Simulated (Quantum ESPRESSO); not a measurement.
# Core-hole calculation of the O K edge in AlBiO3 (R3c), part 2 of 4

Aim: the near-edge shape at the O K edge of AlBiO3 (R3c), and what the core hole does to it.

Quantum ESPRESSO 7.5; X-ray absorption near-edge structure, plane-wave PAW PBEsol, one-electron final states by a Lanczos continued fraction.

So far. Step 2 (The field without a hole): The mesh shows a gap of 2.84 eV, so the hole is first treated in a charged cell, without the excited electron. Step 3 (Spectrum without a core hole, O atom 5): Main maxima below 24 eV (height): 3.0 eV (2.00), 7.4 eV (0.74), 10.5 eV (2.66), 15.4 eV (0.74) and 21.2 eV (0.76). A K edge sees empty p states on the absorber.

## Step 6: The atom with a core hole

Level of this step: all-electron atom with a core hole and its PAW potential, PBEsol, scalar-relativistic (Quantum ESPRESSO).

The final state has one core electron fewer, so a PAW data set is made for an atom with that hole.

The input, O.pbesol-n-kjpaw-1sch.ld1.in:

```
&input
   title='O', zed=8., rel=1, iswitch=3, dft='PBESOL',
   config='1s1 2s2 2p5'
/
&inputp
   file_pseudopw='O.pbesol-n-kjpaw-1sch.UPF', author='',
   lpaw=.true.,
   pseudotype=3,
   lloc=-1,
   rcloc=1.1,
   which_augfun='PSQ',
   rmatch_augfun_nc=.true.,
   nlcc=.true.,
   new_core_ps=.true.,
   rcore=0.7,
   tm=.true.,
   zval=7,
   lgipaw_reconstruction=.true., use_paw_as_gipaw=.true.
/
4
2S  1  0  2.00  0.00  1.00  1.30  0.0
2S  1  0  0.00  1.00  1.00  1.30  0.0
2P  2  1  5.00  0.00  0.90  1.35  0.0
2P  2  1  0.00  0.05  0.90  1.35  0.0
```

On the command line:

```sh
> ld1.x < O.pbesol-n-kjpaw-1sch.ld1.in > O.pbesol-n-kjpaw-1sch.ld1.out
```

Output:

```text
     [... banner and references ...]
PAW data will be used for GIPAW calculation
     --------------------------- All-electron run ----------------------------

     O
     scalar relativistic calculation

     atomic number is  8.00
     dft =PBESOL   lsd =0 sic =0 latt =0  beta=0.20 tr2=1.0E-14
     Exchange-correlation= PBESOL
                           (   1   4  10   8   0   0   0)
     mesh =1095 r(mesh) =  99.04343 a.u. xmin = -7.00 dx = 0.01250
     1 Ry =  13.60569312 eV, c = 137.03599908

     n l     nl                  e(Ry)          e(Ha)          e(eV)
     1 0     1S 1( 1.00)       -42.0918       -21.0459      -572.6886
     2 0     2S 1( 2.00)        -1.9341        -0.9671       -26.3152
     2 1     2P 1( 5.00)        -0.8492        -0.4246       -11.5534

     final scf error:  8.2E-15 reached in  21 iterations

     Etot =    -110.333738 Ry,     -55.166869 Ha,   -1501.166978 eV

     Ekin =     109.962805 Ry,      54.981402 Ha,    1496.120179 eV
     Encl =    -271.267939 Ry,    -135.633970 Ha,   -3690.788338 eV
     Eh   =      64.057535 Ry,      32.028767 Ha,     871.547163 eV
     Exc  =     -13.086138 Ry,      -6.543069 Ha,    -178.045982 eV

     normalization and overlap integrals

     s(1S/1S) =  1.000000  <r> =   0.1927  <r2> =    0.0500  r(max) =   0.1266
     s(1S/2S) = -0.000242
     s(2S/2S) =  1.000000  <r> =   1.0681  <r2> =    1.3914  r(max) =   0.8151
     s(2P/2P) =  1.000000  <r> =   1.0976  <r2> =    1.6046  r(max) =   0.7104

     ------------------------ End of All-electron run ------------------------

     --------------------- Generating PAW atomic setup --------------------

      Generating local potential from pseudized AE potential:
      Matching radius rcloc =   1.1000

[...]
(   1   4  10   8   0   0   0)
     mesh =1095 r(mesh) =  99.04343 a.u. xmin = -7.00 dx = 0.01250
     1 Ry =  13.60569312 eV, c = 137.03599908

     n l     nl                  e(Ry)          e(Ha)          e(eV)
[...]
final scf error:  8.2E-15 reached in  21 iterations

     Etot =    -110.333738 Ry,     -55.166869 Ha,   -1501.166978 eV

     Ekin =     109.962805 Ry,      54.981402 Ha,    1496.120179 eV
     Encl =    -271.267939 Ry,    -135.633970 Ha,   -3690.788338 eV
     Eh   =      64.057535 Ry,      32.028767 Ha,     871.547163 eV
     Exc  =     -13.086138 Ry,      -6.543069 Ha,    -178.045982 eV

     normalization and overlap integrals

     s(1S/1S) =  1.000000  <r> =   0.1927  <r2> =    0.0500  r(max) =   0.1266
     s(1S/2S) = -0.000242
     s(2S/2S) =  1.000000  <r> =   1.0681  <r2> =    1.3914  r(max) =   0.8151
     s(2P/2P) =  1.000000  <r> =   1.0976  <r2> =    1.6046  r(max) =   0.7104

     ------------------------ End of All-electron run ------------------------

     ---------------------- Testing the pseudopotential ----------------------

     O
     scalar relativistic calculation

     atomic number is  8.00   valence charge is  7.00
     dft = SLA  PW   PSX  PSC   lsd =0 sic =0 latt =0  beta=0.20 tr2=1.0E-14
     mesh =1095 r(mesh) =  99.04343 xmin = -7.00 dx = 0.01250

     n l     nl             e AE (Ry)        e PS (Ry)    De AE-PS (Ry)
     1 0     2S   1( 2.00)       -1.93413       -1.93414        0.00000
     2 1     2P   1( 5.00)       -0.84916       -0.84916        0.00001

     eps = 5.7E-15  iter =  4

     Etot =    -110.333738 Ry,     -55.166869 Ha,   -1501.166978 eV
     Etotps =   -51.199817 Ry,     -25.599909 Ha,    -696.609003 eV

     Ekin =      48.281940 Ry,      24.140970 Ha,     656.909256 eV
     Encl =    -128.188769 Ry,     -64.094385 Ha,   -1744.097059 eV
     Ehrt =      41.793146 Ry,      20.896573 Ha,     568.624721 eV
     Ecxc =     -13.086134 Ry,      -6.543067 Ha,    -178.045921 eV
     (Ecc =      -0.074215 Ry,      -0.037107 Ha,      -1.009745 eV)

     ---------------------- End of pseudopotential test ----------------------
```

The job ended after 0.78 s (1 MPI rank of Intel Xeon 6975P-C (Granite Rapids), shared host; peak memory 0.12 GiB).

Removing the core electron and adding it to the valence shell costs the free atom 532.9 eV.

## Step 7: Cell with FCH, O atom 5

The holes are 5.4 Å apart. The excited electron is left out and a uniform background balances the charge.

The input, scf.in:

```
&control
   calculation='scf', prefix='x', pseudo_dir='../pp', outdir='tmp', tprnfor=.true.
/
&system
   ibrav=0, nat=10, ntyp=4, nbnd=40
   ecutwfc=50, ecutrho=510
   occupations='fixed'
   tot_charge=1
/
&electrons
   conv_thr=1.0e-07, electron_maxstep=120
   mixing_beta=0.5
/
ATOMIC_SPECIES
Bi 1.0 Bi.pbesol-dn-kjpaw.UPF
Al 1.0 Al.pbesol-nl-kjpaw.UPF
O0 1.0 O.pbesol-n-kjpaw-1sch.UPF
O 1.0 O.pbesol-n-kjpaw.UPF
CELL_PARAMETERS angstrom
  -5.37545787 0.00000000 0.00000000
  2.68772894 -4.65528307 0.00000000
  2.68772894 1.55176102 4.46445000
ATOMIC_POSITIONS crystal
Bi   0.00000000 0.50000000 0.50000000
Bi   0.00000000 0.00000000 0.00000000
Al   0.55560000 0.27780000 0.83340000
Al   0.55560000 0.77780000 0.33340000
O0   0.56110000 0.00930000 0.62570000
O    0.07390000 0.06460000 0.62570000
O    0.61640000 0.55180000 0.62570000
O    0.61640000 0.56460000 0.12570000
O    0.56110000 0.05180000 0.12570000
O    0.07390000 0.50930000 0.12570000
K_POINTS automatic
5 5 5 0 0 0
```

On the command line:

```sh
> OMP_NUM_THREADS=1 mpirun --oversubscribe --bind-to none -np 4 pw.x -nk 4 -in scf.in > scf.out
```

Output:

```text
     [... banner and references ...]
[banner, memory and clock lines left out]
G-vector sticks info

     bravais-lattice index     =            0
     lattice parameter (alat)  =      10.1581  a.u.
     unit-cell volume          =     753.9215 (a.u.)^3
     number of atoms/cell      =           10
     number of atomic types    =            4
     number of electrons       =        72.00
     number of Kohn-Sham states=           40
     kinetic-energy cutoff     =      50.0000  Ry
     charge density cutoff     =     510.0000  Ry
     scf convergence threshold =      1.0E-07
     mixing beta               =       0.5000
     number of iterations used =            8  plain     mixing
     Exchange-correlation= SLA  PW   PSX  PSC
                           (   1   4  10   8   0   0   0)

     celldm(1)=  10.158143  celldm(2)=   0.000000  celldm(3)=   0.000000
     celldm(4)=   0.000000  celldm(5)=   0.000000  celldm(6)=   0.000000

     crystal axes: (cart. coord. in units of alat)
               a(1) = (  -1.000000   0.000000   0.000000 )
               a(2) = (   0.500000  -0.866025   0.000000 )
               a(3) = (   0.500000   0.288675   0.830525 )

     reciprocal axes: (cart. coord. in units 2 pi/alat)
               b(1) = ( -1.000000 -0.577350  0.802706 )
               b(2) = (  0.000000 -1.154701  0.401353 )
               b(3) = (  0.000000  0.000000  1.204058 )

     PseudoPot. #1 for Bi:     Pseudo is Projector augmented-wave + core cor, Zval = 15.0

     PseudoPot. #2 for Al:     Pseudo is Projector augmented-wave + core cor, Zval =  3.0

     ../pp/O.pbesol-n-kjpaw-1sch.UPF
     Pseudo is Projector augmented-wave + core cor, Zval =  7.0
[...]
ethr =  2.44E-09,  avg # of iterations =  1.0

     total energy              =   -2126.00153013 Ry
     estimated scf accuracy    <       0.00000047 Ry

     iteration # 13     ecut=    50.00 Ry     beta= 0.50
     Davidson diagonalization with overlap
     ethr =  6.54E-10,  avg # of iterations =  4.1

     End of self-consistent calculation

          k = 0.0000 0.0000 0.0000 (  4543 PWs)   bands (ev):

   -12.1032 -11.2252 -11.1991 -11.1639 -11.0613 -11.0298 -10.9949 -10.9121
   -10.8853 -10.8359 -10.7052  -7.8208  -6.2335  -5.9963  -5.5171  -5.3770
     0.8852   1.4103   2.2877   2.9688   3.6777   4.3288   5.2281   5.4988
     6.0548   7.0161   7.2090   7.4825   8.8707   9.0461   9.3469   9.5421
     9.6052  10.1365  10.3581  10.5742  16.0319  16.1804  16.7471  16.9778

     [... bands of 62 further k-points ...]

     highest occupied, lowest unoccupied level (ev):    10.5743   13.4992

!    total energy              =   -2126.00153032 Ry
     total all-electron energy =    -87932.647773 Ry
     estimated scf accuracy    <       0.00000008 Ry

     The total energy is the sum of the following terms:
     one-electron contribution =     -97.80451353 Ry
     hartree contribution      =     109.53274996 Ry
     xc contribution           =    -115.74635708 Ry
     ewald contribution        =    -413.62345601 Ry
     one-center paw contrib.   =   -1608.35995366 Ry

     convergence has been achieved in  13 iterations

     Forces acting on atoms (cartesian axes, Ry/au):

     atom    1 type  1   force =     0.01356507    0.01341837   -0.00908240
     atom    2 type  1   force =    -0.06878084    0.02989601    0.08825328
     atom    3 type  2   force =     0.06988453   -0.05038415    0.06189739
[...]
atom    9 type  4   force =     0.01384322   -0.00416228   -0.00279312
     atom   10 type  4   force =     0.00891280    0.00060352   -0.01196160

     Total force =     0.195951     Total SCF correction =     0.000177

     XML data file, charge density, pseudopotentials, collected wavefunctions
```

Wall time 64 s (4 MPI ranks); peak memory 0.29 GiB; 4.2 min of CPU time.

Energy with the hole: -1196384.621 eV, cores included.

(Continued in part 3 of 4.)

[Banner, clock and machine lines of the logs are left out without a mark of their own.]

[Logs are printed without paths, hosts, clocks, repeated set-up lines and the standing remarks that a program may print on its own settings, such as how far it seeks lower states.]

[Hosts, paths, dates, database ids (printed as entryN), source tags and the programs' standing remarks are cut or masked in the printed files.]

[Lists of maxima count a maximum above −3 eV only where it reaches 4 % of the highest in the window and stands out from its surroundings by 2 % of it (1.5 % where it reaches 55 %); shoulders and weaker maxima are passed over, and of the rest the first, up to two pre-edge ones and the few strongest are named.]
